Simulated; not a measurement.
# Charge state −1 of Ru_Si in SiO2 (P3_121), part 2 of 2

Wanted: the geometry of Ru_Si at charge −1 in SiO2 (P3_121), and the states that it brings. We take a cell of 72 host atoms with 1 Si taken out and 1 Ru put in.

Plane-wave PAW DFT, r2SCAN; relaxation and single points of a defect supercell at fixed charge in a uniform background.

So far: The structure; Relaxing the atoms, r2SCAN.

### Step 3. Single point

Level of this step: plane-wave PAW DFT, r2SCAN; single point of a charged defect supercell on the structure relaxed with r2SCAN; PAW set soft_1.

The relaxed structure is kept and the sampling changed to a 2×2×2 shifted mesh. This run also reports how far each state near the gap is spread, and the spin density at the nuclei.

The sampling is now a 2×2×2 shifted mesh.

qm1_M1.point/input.yaml

```yaml
crystal:
  checkpoint: "../qm1_M1.relax.run"
  host: checkpoint
total_charge: -1
basis:
  ecutwfc: 500
  xc_grid: 2
hamiltonian:
  xc: r2scan
  pseudopotentials: { kind: paw, paw: { folder: soft_1 } }
kpoints:
  mp_grid: { grid: [2, 2, 2], shift: [0.5, 0.5, 0.5] }
magnetization:
  spin_polarized: true
  initial_magnetization: 1
  spin_locking: { lock_magnetization: hard }
scf:
  occupations: { method: fermi_dirac, width: 0.01 }
  max_iter: 80
output:
  forces: true
  eigenvalues: true
  charged_corrections:
    epsilon: [2.49, 2.49, 2.52]
    static_epsilon: [4.64, 4.64, 4.86]
    defect_position: [0.265514, 0.265514, 0.5]
  eigenstates: { localisation: true }
  populations: true
  efg: {}
checkpoint:
  read: "../qm1_M1.relax.run"
  write: "../qm1_M1.point.run"
  compress: false
  write_wavefunctions: false
  write_every: 100000
```

On the command line:

```bash
$ dft run input.yaml --threads 4 --pin off --max-ram 15073MiB --backend cpu --events-out ev --progress --plain --runs-dir out
```

Numbers of over 12 decimals in the logs are rounded to 6 here.

The log of the run:

```text
[...]
crystal.checkpoint: the structure is that of <dir>, a `relax` run, at its step 13: its result, under r2scan at a charge of -1 e; 72 atoms read, 1 with a starting moment; crystal.structure_sha256 for this input is
Ru: output.efg is read without spin–orbit coupling, which moves field gradients at and beside such atoms by some per cent and up to a factor of two; PAW files take it under magnetization.noncollinear and magnetization.spin_orbit
[...]
Crystal: 72 atoms, lattice volume = 908.797 Å³
Basis set: ecut = 500 eV, 23025 PW (Γ), exchange–correlation on 144×144×160 points (8 copies of the dense FFT grid, shifted against one another)
Bands: 271, of which v1, the nominal top of the filled ones, is band 199 counted from 1 (198 counted from 0)
Symmetry: 1 space group operations
[...]
k-points: 4 of 8 (time reversal used)
[...]
Stability of the state it starts from, as read at its close in the collinear treatment: not read, because the mixer in use, unlike msr1, does not test its closes by its own steps (another_mixer); its run was given moments
Starting moments: Σ|m| = 1 μB on 1 of 72 sites; this step starts from the density that it was given
[...]
SCF iter   6: F=-47959.205140 eV  HF=-47959.205140 eV  |F-HF|=7.12e-9  |Δ(HF+E_count)|=   9.44e-8  Δρ=9.98e-7 (↑9.71e-7 ↓9.98e-7)  dr2=1.55e-8  dr2_τ=1.98e-10  dr2_m=2.87e-10  M=1.000 μB ∫|m|=1.530 μB  ethr=2.52e-11  ⟨swp⟩=8.0  Hψ=7089  notcnv=0
SCF 1 converged in 6 iterations: F = -47959.205140 eV  dr2 = 1.55e-8
[...]
this state was not tested for a lower state beside it, because the mixer in use, unlike msr1, does not test its closes by its own steps (another_mixer; see scf.mixing.algorithm and scf.lower_state_search)
SCF converged after 6 iterations
Magnetization: 1.0000 μB (199.0000 up, 198.0000 down)
Absolute magnetization: 1.5945 μB (∫|ρ↑−ρ↓|, with the PAW one-centre terms)
[...]
Per-site moments (μB) at R_I (Å): [(5.892240313747672e-6, 0.665844), (0.000992382, 0.657653), (4.17758418376506e-5, 0.663944), [... 69 left out ...]
Free energy (F): -47959.205140 eV
[...]
Internal energy: -47959.205140 eV  (E = F + TS)
E sigma→0 (E₀):  -47959.205140 eV
Fermi energy:    6.450555 (↑ 6.255471, ↓ 6.587892) eV
[...]
--- Forces (eV/Å), atoms counted from 1 ---
  atom   1  Si     0.00173113     0.00007129     0.00263634
  atom   2  Si    -0.00555914    -0.00096882    -0.00432378
  [... 1 atom left out ...]
  atom   4  O      0.00998172    -0.00156847     0.01814004
  [... 4 atoms left out ...]
  atom   9  O      0.00990064    -0.00654534    -0.00335383
  atom  10  Ru    -0.01421215     0.01554037    -0.00910500
  [... 1 atom left out ...]
  atom  12  Si    -0.00002112    -0.00253898    -0.00353813
  [... 1 atom left out ...]
  atom  14  O     -0.00368196     0.00169410     0.00649024
  [... 1 atom left out ...]
  atom  16  O     -0.00016391    -0.01689936     0.00824303
  [... 13 atoms left out ...]
  atom  30  Si     0.00642462    -0.00518881    -0.01072142
  [... 1 atom left out ...]
  atom  32  O     -0.00299294    -0.00069606     0.00363338
  [... 12 atoms left out ...]
  atom  45  O      0.00766131     0.00065540    -0.00213703
  [... 27 atoms left out ...]
  max |Σ_I F_I| component: 1.31e-3 eV/Å
--- PAW observables at the nuclei: V_zz in 10²¹ V/m², potentials from the cell's mean, atoms counted from 1 ---
  [... 2 lines on atoms farther from the defect left out ...]
  atom   2  Si V_zz =    -2.754605   η = 0.3669   by run symmetry: allowed
            electrostatic potential = -1354.877568 V   contact ρ = 12845.929559 e/Å³   contact ρ_s (e/Å³): all electrons +0.119138, valence +0.117544
  [... 2 lines on atoms farther from the defect left out ...]
  atom   4  O  V_zz =    +9.111238   η = 0.4696   by run symmetry: allowed
[...]
atom   9  O  V_zz =    +5.973613   η = 0.4226   by run symmetry: allowed
[...]
atom  10  Ru V_zz =   -19.094713   η = 0.7283   by run symmetry: allowed
[...]
atom  12  Si V_zz =    -2.621975   η = 0.4032   by run symmetry: allowed
[...]
atom  14  O  V_zz =    +5.898453   η = 0.4425   by run symmetry: allowed
[...]
atom  16  O  V_zz =    +9.531108   η = 0.4792   by run symmetry: allowed
[...]
atom  30  Si V_zz =    -2.727300   η = 0.6792   by run symmetry: allowed
[...]
atom  32  O  V_zz =    +9.183008   η = 0.0655   by run symmetry: allowed
[...]
atom  45  O  V_zz =    +9.188986   η = 0.0604   by run symmetry: allowed
[...]
F Makov-Payne    = n/a  (the rows are of the electrons' constant alone; dft place-levels tells what screens the charge)
[...]
--- Band table (eV; the first three rows and the last of 8) ---
[...]
[... further k-points left out ...]
--- Löwdin populations: 72 sites ---
  site symbol       q [e]    m [muB]
     0     Si      2.2051     0.0000
     1     Si      2.2479     0.0011
  [... 1 atom left out ...]
     3      O      6.7733    -0.0108
  [... 4 atoms left out ...]
     8      O      6.8027     0.0783
     9     Ru     14.7160     0.7998
  [... 1 atom left out ...]
    11     Si      2.2471     0.0007
  [... 1 atom left out ...]
    13      O      6.8044     0.0715
  [... 1 atom left out ...]
    15      O      6.7644     0.0298
  [... 13 atoms left out ...]
    29     Si      2.2519     0.0039
  [... 1 atom left out ...]
    31      O      6.7899     0.0001
  [... 12 atoms left out ...]
    44      O      6.7899     0.0004
  [... 27 atoms left out ...]
  spilling = 0.013144 (of n_electrons = 397.000000)
```

It took 4.1 min on 4 threads of Arm Neoverse V1, shared host; peak memory 6.3 GiB; 16 min of CPU time.

The column dr2 measures how far the density is from self-consistency, as an energy; F and HF (Harris–Foulkes) agree once it is small.

Under r2SCAN at a 2×2×2 shifted mesh the largest force component on this structure is 0.02 eV/Å.

From eigenstates.tsv, first k-point; energies on the run's zero. The participation number counts the atoms that a state is spread over, of 72; bands count from 0.

| spin | band | energy (eV) | occupation | participation | largest share on | share |
| --- | --- | --- | --- | --- | --- | --- |
| down | 192 | 2.280 | 1.00 | 14.0 | O9 | 0.18 |
| down | 193 | 2.531 | 1.00 | 6.5 | O9 | 0.30 |
| down | 194 | 2.581 | 1.00 | 5.6 | O14 | 0.33 |
| down | 195 | 2.633 | 1.00 | 5.0 | O4 | 0.31 |
| down | 196 | 5.551 | 1.00 | 2.1 | Ru10 | 0.68 |
| down | 197 | 5.843 | 1.00 | 2.0 | Ru10 | 0.70 |
| down | 198 | 7.333 | 0.00 | 1.9 | Ru10 | 0.71 |
| down | 199 | 7.354 | 0.00 | 2.1 | Ru10 | 0.68 |
| down | 200 | 8.082 | 0.00 | 2.5 | Ru10 | 0.61 |
| down | 201 | 9.612 | 0.00 | 64.4 | O70 | 0.02 |
| down | 202 | 10.337 | 0.00 | 51.1 | O7 | 0.04 |
| up | 193 | 2.401 | 1.00 | 8.5 | O14 | 0.23 |
| up | 194 | 2.533 | 1.00 | 5.6 | O14 | 0.30 |
| up | 195 | 2.602 | 1.00 | 4.6 | O4 | 0.37 |
| up | 196 | 5.259 | 1.00 | 2.2 | Ru10 | 0.65 |
| up | 197 | 5.396 | 1.00 | 2.5 | Ru10 | 0.61 |
| up | 198 | 5.453 | 1.00 | 2.0 | Ru10 | 0.69 |
| up | 199 | 7.055 | 0.00 | 2.1 | Ru10 | 0.68 |
| up | 200 | 7.824 | 0.00 | 2.6 | Ru10 | 0.61 |
| up | 201 | 9.600 | 0.00 | 64.8 | O70 | 0.02 |
| up | 202 | 10.322 | 0.00 | 51.8 | O7 | 0.04 |
| up | 203 | 10.365 | 0.00 | 55.3 | O25 | 0.04 |

Under r2SCAN at the first k-point of a 2×2×2 shifted mesh, the highest filled state is spin down, spread over 2 of 72 atoms, and the lowest empty one, 1.21 eV above it, is spin up, spread over 2 of 72 atoms.

Löwdin populations of the atoms near the centre, and their excess over far atoms of the same element, which can also hold differences between inequivalent host sites (the log counts sites from 0):

| atom | distance from the centre (Å) | electrons | excess |
| --- | --- | --- | --- |
| Ru10 | 0.40 | 14.716 | - |
| O16 | 1.73 | 6.764 | -0.032 |
| O4 | 1.74 | 6.773 | -0.023 |
| O14 | 2.09 | 6.804 | 0.008 |
| O9 | 2.10 | 6.803 | 0.007 |
| Si12 | 2.97 | 2.247 | 0.040 |
| Si2 | 2.97 | 2.248 | 0.041 |
| O45 | 3.27 | 6.790 | -0.006 |

The largest moments in the atoms' spheres: Ru10 0.58, O9 0.05, O14 0.05, O16 0.03, O4 -0.01, O17 0.00 μB.

Isotropic hyperfine couplings from the contact spin densities (Fermi contact term with core polarisation, no dipolar part), the largest:

| atom | isotope | distance from the centre (Å) | contact spin density (e/Å³) | A (MHz) |
| --- | --- | --- | --- | --- |
| Ru10 | 101Ru | 0.40 | -3.02 | 103.0 |
| O9 | 17O | 2.10 | 0.371 | -33.3 |
| O14 | 17O | 2.09 | 0.328 | -29.5 |
| Si12 | 29Si | 2.97 | 0.148 | -19.4 |
| O16 | 17O | 1.73 | 0.214 | -19.2 |
| Si2 | 29Si | 2.97 | 0.119 | -15.7 |
| Si38 | 29Si | 3.28 | 0.0759 | -10.0 |
| O44 | 17O | 4.18 | 0.0336 | -3.0 |
| O4 | 17O | 1.74 | 0.0321 | -2.9 |
| O33 | 17O | 4.17 | -0.0232 | 2.1 |

### Step 4. Results

| Item | Value |
| --- | --- |
| charge | −1 |
| total moment | 1.00 μB, locked in the input |
| energy over the lowest state of this charge, uncorrected | 0.43 eV |
| energy gained in the first finished relaxation of this state as set up | 13.82 eV, from the randomly displaced start |
| largest displacement from the ideal sites | 0.73 Å |
| neighbours of Ru10 | O 1.95, O 1.95, O 1.95, O 1.96, Si 3.17, Si 3.17, Si 3.18, Si 3.18 Å |
| move of Ru10 off its site | 0.40 Å |
| highest filled state at the first k-point | spin down, spread over 2 of 72 atoms |
| lowest empty state at the first k-point | 1.21 eV above it, spin up, spread over 2 of 72 atoms |
| largest moment in an atom's sphere | 0.58 μB on Ru10 |
| largest contact hyperfine coupling | 103 MHz (101Ru, Ru10) |

**Reading.** At charge −1 the cell relaxes by 13.82 eV from its start (a figure that depends in part on that start) in its first finished relaxation; after the last one (r2SCAN) atoms stand up to 0.73 Å from the ideal sites; at the first k-point the highest filled state is spread over 2 of 72 atoms and the lowest empty one lies 1.21 eV above it. Another run of this charge, with another spin or start, lies 0.43 eV lower under r2SCAN at a 2×2×2 shifted mesh, so this is not the ground state. The energy fell by 13.819 eV from the randomly displaced start; against the sites as typed, O9 ends farthest off, by 0.73 Å, once the mean shift is taken out. What this leaves open: r2SCAN makes the gap too small and tends to spread out bound carriers; spin–orbit coupling, which can matter with heavy atoms, is left out.

[Logs are printed without paths, hosts, clocks, repeated set-up lines and the standing remarks that a program may print on its own settings, such as how far it seeks lower states.]

[Hosts, paths, dates, database ids (printed as entryN), source tags and the programs' standing remarks are cut or masked in the printed files.]

[A defect's name tells the site on which it was built; relaxed atoms can leave that site.]

[For some hosts the program warned that the k-mesh of the response run may be too coarse for force constants and the static dielectric constant; such warnings are not shown here.]
